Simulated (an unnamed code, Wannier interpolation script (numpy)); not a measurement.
## LiAg: Hall response at cheaper and tighter settings

Cheaper and tighter settings are run for LiAg. Which results move, and what do they cost?

Program: the unnamed code. Level of theory: PBE, plane waves, spinors with spin–orbit coupling; Wannier interpolation. Results are calculated unless marked as measured.

### Step 1. Set-up

It takes space group Pm-3m (No. 221, cubic). Conventional cell: a = 3.168 Å, b = 3.168 Å, c = 3.168 Å, α = 90.00°, β = 90.00°, γ = 90.00°. Nearest to Li lie 8 Ag at 2.74 Å. Nearest to Ag lie 8 Li at 2.74 Å. Farther neighbours are not listed.

The cell is taken from the Crystallography Open Database. 

### Step 2. The state with spin–orbit coupling, the unnamed code

A spin Hall current needs spin–orbit coupling here, so the states are spinors from the start. The run fixes the density and the energy scale for the windows of the Wannier step. A path through the zone is solved too, as a test for the model.

Contents of input.yaml:

```yaml
crystal:
  lattice:
    - [3.168, 0.0, 0.0]
    - [0.0, 3.168, 0.0]
    - [0.0, 0.0, 3.168]
  atoms:
    - { symbol: Li, position: [0.0, 0.0, 0.0] }
    - { symbol: Ag, position: [0.5, 0.5, 0.5] }
kpoints:
  mp_grid: { grid: [5, 5, 5] }
  band_path:
    path:
      - [0.0, 0.0, 0.0]
      - [0.0, 0.5, 0.0]
      - [0.5, 0.5, 0.0]
      - [0.0, 0.0, 0.0]
      - [0.5, 0.5, 0.5]
      - [0.0, 0.5, 0.0]
    npoints: 15
scf:
  occupations: { method: fermi_dirac, width: 0.05 }
  n_extra_bands: 16
  max_iter: 120
hamiltonian:
  xc: pbe
magnetization:
  noncollinear: true
  spin_orbit: true
output:
  write_bands: true
  eigenvalues: true
checkpoint:
  write: ck
```

The run is started by

```console
$ dft run input.yaml --threads 2 --pin off --max-ram 5120MiB --backend cpu --events-out ev --progress --plain --runs-dir out
```

Numbers of over 12 decimals in the logs are rounded to 6 here.

Log:

```text
scf.n_extra_bands = 16 over 22 filled bands (N_el = 22.0): the run solves 38 bands
Engine: dft, aarch64-unknown-linux-gnu
Pseudopotentials: kind: paw_fr
Pseudopotential: Li, paw_fr, valence charge 3, recommended cutoff 420 eV (normal), Li.paw#standard-fr
Pseudopotential: Ag, paw_fr, valence charge 19, recommended cutoff 420 eV (normal), Ag.paw#standard-fr
Functional definition: PBE
[...]
k-point 0: bands = [... 18 lower, 6.2528, 6.2528, 6.5613, 6.5613, 16.8810, 16.8810, 17.1692, 17.1692, ... 12 higher]
  k-point 1: bands = [... 18 lower, 6.1703, 6.1703, 6.4702, 6.4702, 14.2213, 14.2213, 17.8530, 17.8530, ... 12 higher]
  k-point 2: bands = [... 18 lower, 6.4416, 6.4416, 7.2987, 7.2987, 10.4339, 10.4339, 20.1846, 20.1846, ... 12 higher]
  k-point 9: bands = [... 18 lower, 6.6277, 6.6277, 11.4726, 11.4726, 14.1181, 14.1181, 14.2875, 14.2875, ... 12 higher]
[key lines of the parts left out:]
SCF converged after 8 iterations
Magnetization: |M| = 0.0000 μB,  M = (+0.0000, +0.0000, +0.0000) μB
Free energy (F): -7798.053753 eV
Fermi energy:    10.707424 eV
```

Elapsed: 6 s, on 2 threads of Arm Neoverse V1, shared host; peak memory 0.36 GiB; 12 s of CPU time.

This step gave:

| Quantity | Value |
| --- | --- |
| Fermi energy | 10.71 eV |

The run, held to time reversal, converged; its Fermi energy lies at 10.71 eV on this program's zero.

### Step 3. The Wannier set

The dense sums are done on a tight-binding model made from this coarse mesh. The frozen window covers the Fermi energy, where the model has to be best; the outer window reaches high to give the trial orbitals states to project on.

Trial orbitals: Li 2s, Li 2p, Ag 5s, Ag 5p and Ag 4d (26 spinor functions). The windows are counted from the Fermi energy of the run before: outer to 39.4 eV above it, frozen to 2.0 eV.

input.yaml, the sections that differ from step 2:

```yaml
kpoints:
  mp_grid: { grid: [5, 5, 5] }
checkpoint:
  read: ck
output:
  wannier:
    kmesh: [4, 4, 4]
    projections:
      - { species: Li, l: s, shell: 2 }
      - { species: Li, l: p, shell: 2 }
      - { species: Ag, l: s, shell: 5 }
      - { species: Ag, l: p, shell: 5 }
      - { species: Ag, l: d, shell: 4 }
    seedname: w
    disentanglement: { window: [4.01, 50.06], frozen_window: [4.01, 12.71] }
# crystal, scf, hamiltonian, magnetization: as in step 2
```

Log:

```text
Li: the file doesn't list 2p, so it is added from the neutral free atom; the dataset's partial waves leave at most 2.1e-5 of an orbital's norm unspanned inside its sphere
Ag: the file doesn't list 5p, so it is added from the neutral free atom; the dataset's partial waves leave at most 1.1e-2 of an orbital's norm unspanned inside its sphere
[...]
Crystal: 2 atoms, lattice volume = 31.795 Å³
[...]
k-point 0: bands = [... 18 lower, 6.2529, 6.2529, 6.5613, 6.5613, 16.8810, 16.8810, 17.1692, 17.1692, ... 12 higher]
  k-point 1: bands = [... 18 lower, 6.1703, 6.1703, 6.4702, 6.4702, 14.2213, 14.2213, 17.8530, 17.8530, ... 12 higher]
  k-point 2: bands = [... 18 lower, 6.4417, 6.4417, 7.2987, 7.2987, 10.4339, 10.4339, 20.1846, 20.1846, ... 12 higher]
  k-point 9: bands = [... 18 lower, 6.6277, 6.6277, 11.4726, 11.4726, 14.1181, 14.1181, 14.2875, 14.2875, ... 12 higher]
[key lines of the parts left out:]
SCF converged after 2 iterations
Magnetization: |M| = 0.0000 μB,  M = (+0.0000, +0.0000, +0.0000) μB
Free energy (F): -7798.053753 eV
Fermi energy:    10.707429 eV
```

It took 12 s on 2 threads; peak memory 0.48 GiB.

The run warns that some states missed the solver's threshold; the test on the path below shows whether that reached the model.

The run wrote the overlaps, projections and energies for the next step.

### Step 4. Sums over the zone

The spin Berry curvature peaks sharply where spin–orbit coupling splits states near the Fermi energy, so the sum is repeated on finer meshes, and a temperature smooths the occupation step.

A script picks the subspace from the projections, lowers the spread by a short descent, and takes spin and orbital operators from the orthonormalised projections. Pairs of states closer than 0.02 eV are damped in the spin and orbital sums (the key broadening serves the optics alone). Meshes are rounded to multiples of the Wannier mesh, and the results are averaged over the point group, which imposes its zeros and equalities. The tops of the windows are set anew from the energies on the Wannier mesh. The key l_leaves_out drops the listed p shells from the orbital operator. 

Contents of berry.in:

```
seed = w
model = projections
fermi_energy = 10.70742
temperature = 100
threads = 2
electrons = 12
meshes = 24 24 24  52 52 52  80 80 80
reduce_mesh = true
outer_window = 4.01 48.97
frozen_window = 4.01 12.71
subspace_iterations = 15
spread_steps = 150
start = atomic
l_leaves_out = 2 4  # p shells of the metals
broadening = 0.1
bands_file = bands.tsv
path = 0 0 0  0 0.5 0  0.5 0.5 0  0 0 0  0.5 0.5 0.5  0 0.5 0
check_window = 1.5
```

The run is started by

```console
$ python berry.py berry.in
```

Log:

```text
Wannier interpolation of Berry-phase quantities

 bands 78, functions 26, k-points 64 (4 4 4), neighbours 6
 states in the outer window: 56 to 64; frozen: 10 to 16
 subspace: Omega_I = 17.9469 A^2 after 15 iterations; least singular value of the projections 5.43e-02; spread descent 41 steps; share on the trial orbitals 0.9772
 total spread 29.4656 A^2
   n      centre (A)                     spread (A^2)
   1    0.0000    0.0000    0.0000     1.3491
   2    0.0000    0.0000    0.0000     1.3491
   3    0.0000    0.0000    0.0000     1.1365
   4    0.0000    0.0000    0.0000     1.1365
   5    0.0000    0.0000    0.0000     1.1365
   6    0.0000    0.0000    0.0000     1.1365
[...]
sums are averaged over 96 operations of the point group (48 with time reversal)
 Fermi level of the model for 12 electrons at 100 K: 10.2654 eV (-442 meV from the typed one)

 bands on the path within 1.5 eV of the Fermi level: miss against the run's own, r.m.s. 136.4 meV, largest 605 meV (234 levels)
 model ready after 6 s

 anomalous Hall conductivity at the Fermi level (S/cm)
   mesh            T = 0: yz          zx          xy    |  T: yz          zx          xy       seconds   points summed
   24   24   24          0.0         0.0         0.0  |         0.0         0.0         0.0       8.7     13824
   52   52   52          0.0         0.0         0.0  |         0.0         0.0         0.0       3.4      5376
   80   80   80          0.0         0.0         0.0  |         0.0         0.0         0.0      11.3     18304
 mesh 24 24 24: spin Hall z:xy x:yz y:zx     285.7     285.7     285.7; orbital    -539.8    -539.8    -539.8; Nernst   0.000   0.000   0.000
 mesh 52 52 52: spin Hall z:xy x:yz y:zx     281.0     281.0     281.0; orbital    -527.3    -527.3    -527.3; Nernst   0.000   0.000   0.000
 mesh 80 80 80: spin Hall z:xy x:yz y:zx     281.1     281.1     281.1; orbital    -526.8    -526.8    -526.8; Nernst   0.000   0.000   0.000
 largest part removed by the averaging on the shifted mesh 24 24 24 (noise of model and mesh): ahc 0, shc 36, ohc 23

 at the Fermi level, T = 100 K: states below 12.002, density of states 0.522 /eV a cell
[...]
plasma energies xx yy zz (eV):    7.891    7.891    7.891
[...]
spin Hall conductivity ((hbar/e) S/cm); rows current, columns field
   x         0.0        0.0        0.0
             0.0        0.0      281.1
             0.0     -281.1        0.0
   y         0.0        0.0     -281.1
             0.0        0.0        0.0
           281.1        0.0        0.0
   z         0.0      281.1        0.0
          -281.1        0.0        0.0
             0.0        0.0        0.0
 orbital (atom-centred) Hall conductivity ((hbar/e) S/cm); rows current, columns field
   x         0.0        0.0        0.0
             0.0        0.0     -526.8
             0.0      526.8        0.0
   y         0.0        0.0      526.8
             0.0        0.0        0.0
          -526.8        0.0        0.0
   z         0.0     -526.8        0.0
           526.8        0.0        0.0
             0.0        0.0        0.0
[...]
done after 29 s
```

Elapsed: 30 s, on 2 threads; peak memory 0.23 GiB.

The model misses the run's bands near the Fermi energy by more than 50 meV r.m.s. or 400 meV, so its sums are not taken as properties.

This step gave:

| Property | Result |
| --- | --- |
| least singular value of the projections | 0.05428 |
| miss along the path near the Fermi energy, r.m.s. | 0.1364 eV |
| miss along the path near the Fermi energy, largest | 0.6055 eV |

### Step 5. Self-consistent run, the unnamed code

The chain is run anew with the self-consistent mesh and the top of the frozen window raised together, so their effects aren't told apart.

input.yaml, the sections that differ from step 3:

```yaml
kpoints:
  mp_grid: { grid: [7, 7, 7] }
  band_path:
    path:
      - [0.0, 0.0, 0.0]
      - [0.0, 0.5, 0.0]
      - [0.5, 0.5, 0.0]
      - [0.0, 0.0, 0.0]
      - [0.5, 0.5, 0.5]
      - [0.0, 0.5, 0.0]
    npoints: 15
output:
  write_bands: true
  eigenvalues: true
checkpoint:
  write: ck
# crystal, scf, hamiltonian, magnetization: as in step 3
```

The run is started by

```console
$ dft run input.yaml --threads 2 --pin off --max-ram 5120MiB --backend cpu --events-out ev --progress --plain --runs-dir out
```

Log:

```text
[...]
Crystal: 2 atoms, lattice volume = 31.795 Å³
Basis set: ecut = 420 eV, 619 PW (Γ)
Bands: 38, of which v1, the nominal top of the filled ones, is band 22 counted from 1 (21 counted from 0)
Symmetry: 48 space group operations + 48 with time reversal
[...]
k-points: 20 of 343
Projection manifold: j_resolved (fully-relativistic pseudo-atomic orbitals)
[...]
k-point 0: bands = [... 18 lower, 6.2615, 6.2615, 6.5700, 6.5700, 16.8810, 16.8810, 17.1692, 17.1692, ... 12 higher]
  k-point 1: bands = [... 18 lower, 6.2248, 6.2248, 6.5100, 6.5100, 15.3168, 15.3168, 17.4364, 17.4364, ... 12 higher]
  k-point 2: bands = [... 18 lower, 6.1439, 6.1439, 6.4548, 6.4548, 12.5525, 12.5525, 18.7021, 18.7021, ... 12 higher]
  k-point 19: bands = [... 18 lower, 6.7386, 6.7386, 12.4955, 12.4955, 14.2277, 14.2277, 14.4367, 14.4367, ... 12 higher]
[key lines of the parts left out:]
SCF converged after 8 iterations
Magnetization: |M| = 0.0000 μB,  M = (+0.0000, +0.0000, +0.0000) μB
Free energy (F): -7798.027933 eV
Fermi energy:    10.340566 eV
```

Wall time 7.1 s (2 threads); peak memory 0.36 GiB.

Numbers from this step:

- Fermi energy: 10.34 eV

The run, held to time reversal, converged; its Fermi energy lies at 10.34 eV on this program's zero.

Against the run before, the free energy moves by 13 meV an atom.

### Step 6. Overlaps and projections

The Wannier step is made anew for this run.

Trial orbitals: Li 2s, Li 2p, Ag 5s, Ag 5p and Ag 4d (26 spinor functions). The windows are counted from the Fermi energy of the run before: outer to 39.4 eV above it, frozen to 3.0 eV.

input.yaml, the sections that differ from step 5:

```yaml
kpoints:
  mp_grid: { grid: [7, 7, 7] }
checkpoint:
  read: ck
output:
  wannier:
    kmesh: [4, 4, 4]
    projections:
      - { species: Li, l: s, shell: 2 }
      - { species: Li, l: p, shell: 2 }
      - { species: Ag, l: s, shell: 5 }
      - { species: Ag, l: p, shell: 5 }
      - { species: Ag, l: d, shell: 4 }
    seedname: w
    disentanglement:
      window: [4.01, 49.69]
      frozen_window: [4.01, 13.34]
      conv_tol: 1.0e-07
      mix: 1.0
    minimise: true
    conv_tol: 1.0e-05
    max_iter: 1500
    write_tb: true
# crystal, scf, hamiltonian, magnetization: as in step 5
```

Log:

```text
[...]
Crystal: 2 atoms, lattice volume = 31.795 Å³
Basis set: ecut = 420 eV, 619 PW (Γ)
Bands: 38, of which v1, the nominal top of the filled ones, is band 22 counted from 1 (21 counted from 0)
Symmetry: 48 space group operations + 48 with time reversal
[...]
k-points: 20 of 343
Projection manifold: j_resolved (fully-relativistic pseudo-atomic orbitals)
[...]
WARN: <dir> 3712 periodic images of 3414 elements of H(R) lie 4.88e-4 to 1.95e-3 Å beyond their element's nearest image, near the 9.77e-4 Å window within which an element is shared among its images; whether they share it moves the interpolated H(k) by 9.2e-2 eV (Frobenius norm, root mean square over the Brillouin zone); at the model's own mesh points H(k) does not change
[key lines of the parts left out:]
SCF converged after 2 iterations
Magnetization: |M| = 0.0000 μB,  M = (+0.0000, +0.0000, +0.0000) μB
Free energy (F): -7798.027933 eV
Fermi energy:    10.340564 eV
```

The job ended after 16 s (2 threads; peak memory 0.48 GiB).

Read from the output:

- gauge-invariant spread: 18.40 Å²
- total spread: 23.73 Å²
- line searches of the spread: 73
- subspace iterations: 50
- mean miss of frozen states between mesh points: 0.03337 eV

The run warns that some states missed the solver's threshold; the test on the path below shows whether that reached the model.

### Step 7. Berry-phase sums

The script again builds its own model from the overlaps and sums it.

Contents of berry.in:

```
seed = w
model = projections
fermi_energy = 10.34057
temperature = 100
threads = 2
electrons = 12
meshes = 24 24 24  52 52 52  80 80 80
reduce_mesh = true
outer_window = 4.01 48.97
frozen_window = 4.01 13.34
subspace_iterations = 15
spread_steps = 150
start = atomic
broadening = 0.05
bands_file = bands.tsv
path = 0 0 0  0 0.5 0  0.5 0.5 0  0 0 0  0.5 0.5 0.5  0 0.5 0
check_window = 1.5
```

The run is started by

```console
$ python berry.py berry.in
```

Log:

```text
Wannier interpolation of Berry-phase quantities

 bands 78, functions 26, k-points 64 (4 4 4), neighbours 6
 states in the outer window: 56 to 64; frozen: 10 to 16
 subspace: Omega_I = 18.4360 A^2 after 15 iterations; least singular value of the projections 5.43e-02; spread descent 40 steps; share on the trial orbitals 0.9803
 total spread 30.1247 A^2
   n      centre (A)                     spread (A^2)
   1    0.0000    0.0000    0.0000     1.3656
   2    0.0000    0.0000    0.0000     1.3656
   3    0.0000    0.0000    0.0000     1.1815
   4    0.0000    0.0000    0.0000     1.1815
   5    0.0000    0.0000    0.0000     1.1816
   6    0.0000    0.0000    0.0000     1.1816
[...]
sums are averaged over 96 operations of the point group (48 with time reversal)
 Fermi level of the model for 12 electrons at 100 K: 10.1955 eV (-145 meV from the typed one)

 bands on the path within 1.5 eV of the Fermi level: miss against the run's own, r.m.s. 119.9 meV, largest 449 meV (246 levels)
 model ready after 6 s

 anomalous Hall conductivity at the Fermi level (S/cm)
   mesh            T = 0: yz          zx          xy    |  T: yz          zx          xy       seconds   points summed
   24   24   24          0.0         0.0         0.0  |         0.0         0.0         0.0       8.6     13824
   52   52   52          0.0         0.0         0.0  |         0.0         0.0         0.0       3.6      5376
   80   80   80          0.0         0.0         0.0  |         0.0         0.0         0.0      11.4     18304
 mesh 24 24 24: spin Hall z:xy x:yz y:zx     236.1     236.1     236.1; orbital    -540.8    -540.8    -540.8; Nernst   0.000   0.000   0.000
 mesh 52 52 52: spin Hall z:xy x:yz y:zx     233.0     233.0     233.0; orbital    -545.0    -545.0    -545.0; Nernst   0.000   0.000   0.000
 mesh 80 80 80: spin Hall z:xy x:yz y:zx     230.5     230.5     230.5; orbital    -545.1    -545.1    -545.1; Nernst   0.000   0.000   0.000
 largest part removed by the averaging on the shifted mesh 24 24 24 (noise of model and mesh): ahc 0, shc 17, ohc 11

 at the Fermi level, T = 100 K: states below 11.999, density of states 0.531 /eV a cell
[...]
plasma energies xx yy zz (eV):    7.049    7.049    7.049
[...]
spin Hall conductivity ((hbar/e) S/cm); rows current, columns field
   x         0.0        0.0        0.0
             0.0        0.0      230.5
             0.0     -230.5        0.0
   y         0.0        0.0     -230.5
             0.0        0.0        0.0
           230.5        0.0        0.0
   z         0.0      230.5        0.0
          -230.5        0.0        0.0
             0.0        0.0        0.0
 orbital (atom-centred) Hall conductivity ((hbar/e) S/cm); rows current, columns field
   x         0.0        0.0        0.0
             0.0        0.0     -545.1
             0.0      545.1        0.0
   y         0.0        0.0      545.1
             0.0        0.0        0.0
          -545.1        0.0        0.0
   z         0.0     -545.1        0.0
           545.1        0.0        0.0
             0.0        0.0        0.0
[...]
done after 29 s
```

Elapsed: 30 s, on 2 threads; peak memory 0.23 GiB.

The model misses the run's bands near the Fermi energy by more than 50 meV r.m.s. or 400 meV, so its sums are not taken as properties.

Numbers from this step:

```yaml
least_singular_value_of_the_projections: 0.05426
miss_along_the_path_near_the_fermi_energy_r_m_s: 0.1199 eV
miss_along_the_path_near_the_fermi_energy_largest: 0.4493 eV
```

### Step 8. The state with spin–orbit coupling, the unnamed code

The chain is run anew with the self-consistent mesh, the Wannier mesh and the top of the frozen window raised together, so their effects aren't told apart.

input.yaml, the sections that differ from step 6:

```yaml
kpoints:
  mp_grid: { grid: [8, 8, 8] }
  band_path:
    path:
      - [0.0, 0.0, 0.0]
      - [0.0, 0.5, 0.0]
      - [0.5, 0.5, 0.0]
      - [0.0, 0.0, 0.0]
      - [0.5, 0.5, 0.5]
      - [0.0, 0.5, 0.0]
    npoints: 15
output:
  write_bands: true
  eigenvalues: true
checkpoint:
  write: ck
# crystal, scf, hamiltonian, magnetization: as in step 6
```

The run is started by

```console
$ dft run input.yaml --threads 2 --pin off --max-ram 5120MiB --backend cpu --events-out ev --progress --plain --runs-dir out
```

Log:

```text
[...]
Crystal: 2 atoms, lattice volume = 31.795 Å³
Basis set: ecut = 420 eV, 619 PW (Γ)
Bands: 38, of which v1, the nominal top of the filled ones, is band 22 counted from 1 (21 counted from 0)
Symmetry: 48 space group operations + 48 with time reversal
[...]
k-points: 35 of 512
Projection manifold: j_resolved (fully-relativistic pseudo-atomic orbitals)
[...]
k-point 0: bands = [... 18 lower, 6.2648, 6.2648, 6.5732, 6.5732, 16.8812, 16.8812, 17.1694, 17.1694, ... 12 higher]
  k-point 1: bands = [... 18 lower, 6.2380, 6.2380, 6.5244, 6.5244, 15.6425, 15.6425, 17.3339, 17.3339, ... 12 higher]
  k-point 2: bands = [... 18 lower, 6.1260, 6.1260, 6.4647, 6.4647, 13.2449, 13.2449, 18.3184, 18.3184, ... 12 higher]
  k-point 34: bands = [... 18 lower, 6.8565, 6.8565, 14.2583, 14.2583, 14.7565, 14.7565, 14.7565, 14.7565, ... 12 higher]
[key lines of the parts left out:]
SCF converged after 8 iterations
Magnetization: |M| = 0.0000 μB,  M = (+0.0000, +0.0000, +0.0000) μB
Free energy (F): -7798.065680 eV
Fermi energy:    10.143955 eV
```

It took 8.5 s on 2 threads; peak memory 0.4 GiB; 17 s of CPU time.

Read from the output:

```yaml
fermi_energy: 10.14 eV
```

The run, held to time reversal, converged; its Fermi energy lies at 10.14 eV on this program's zero.

Against the run before, the free energy moves by -19 meV an atom.

(Part 1 of 2 ends here.)

[Logs and program files are shortened in this print: banners, set-up blocks, solver, clock and traceback lines can be left out without a mark of their own.]

[Logs are printed without paths, hosts, clocks, repeated set-up lines and the standing remarks that a program may print on its own settings, such as how far it seeks lower states.]

[Hosts, paths, dates, database ids (printed as entryN), source tags and the programs' standing remarks are cut or masked in the printed files.]

[Where a cell is said to come from a database of computed structures, the database is the Materials Project.]

[Lattice constants of own cells that a recipe calls measured were typed without a cited source.]
